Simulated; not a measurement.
Computed results, one entry a study.

YCl (model structure) sheet: optical absorption. The cell holds 4 atoms: 2 Y and 2 Cl. Cell: a = 3.744 Å, b = 3.744 Å, c = 21.340 Å, α = 90.0°, β = 90.0°, γ = 60.0°. All Sc replaced by Y in a single layer of ScCl. Vacuum lies along c. The calculation used DFT, PBE, plane-wave PAW, default files, scalar-relativistic, independent-particle optical response without local fields (and 2 further levels or steps), with response mesh 21×21×1, line width 0.05 eV, carrier damping 0.03 eV, cutoff 420 eV, Fermi-Dirac occupations, smearing width 0.05 eV, geometry relaxed in one of its runs. The gap on the path is 0 eV, the strongest absorbance peak is 5.44 eV and the peak absorbance is 15.5 %. It took 3 runs, 57 s in all on 4 threads of Intel Xeon Platinum 8488C (Sapphire Rapids), shared host (the runs of this entry). At this level (PBE, independent particles) the YCl sheet is metallic or nearly so and absorbs 5.1 % of green light at normal incidence. In the base run the highest peak of the absorbance, the carriers’ rise at the lowest energies apart, is 15.5 % of normally incident light, at 5.44 eV (E ∥ x, up to 10 eV). Values taken over the cell's volume include its vacuum. The program's warnings: optics band completion and optics on partly filled bands. Bands touch or overlap by little at this level, so the carriers are few and their weight hangs on smearing, mesh and functional. The Fermi-Dirac width of 0.05 eV acts as an electron temperature of 580 K in the carriers' term. The carriers' damping of 0.03 eV is typed, not computed; it shapes the response at the lowest energies.

```xyz
4
Lattice="3.7440 0.0000 0.0000 1.8720 3.2424 0.0000 0.0000 0.0000 21.3400" Properties=species:S:1:pos:R:3
Y     3.7440    2.1616    9.2481
Y     1.8720    1.0808   12.0919
Cl    0.0000    0.0000    7.4979
Cl    0.0000    0.0000   13.8421
```

[Logs are printed without paths, hosts, clocks, repeated set-up lines and the standing remarks that a program may print on its own settings, such as how far it seeks lower states.]

[Hosts, paths, dates, database ids (printed as entryN), source tags and the programs' standing remarks are cut or masked in the printed files.]
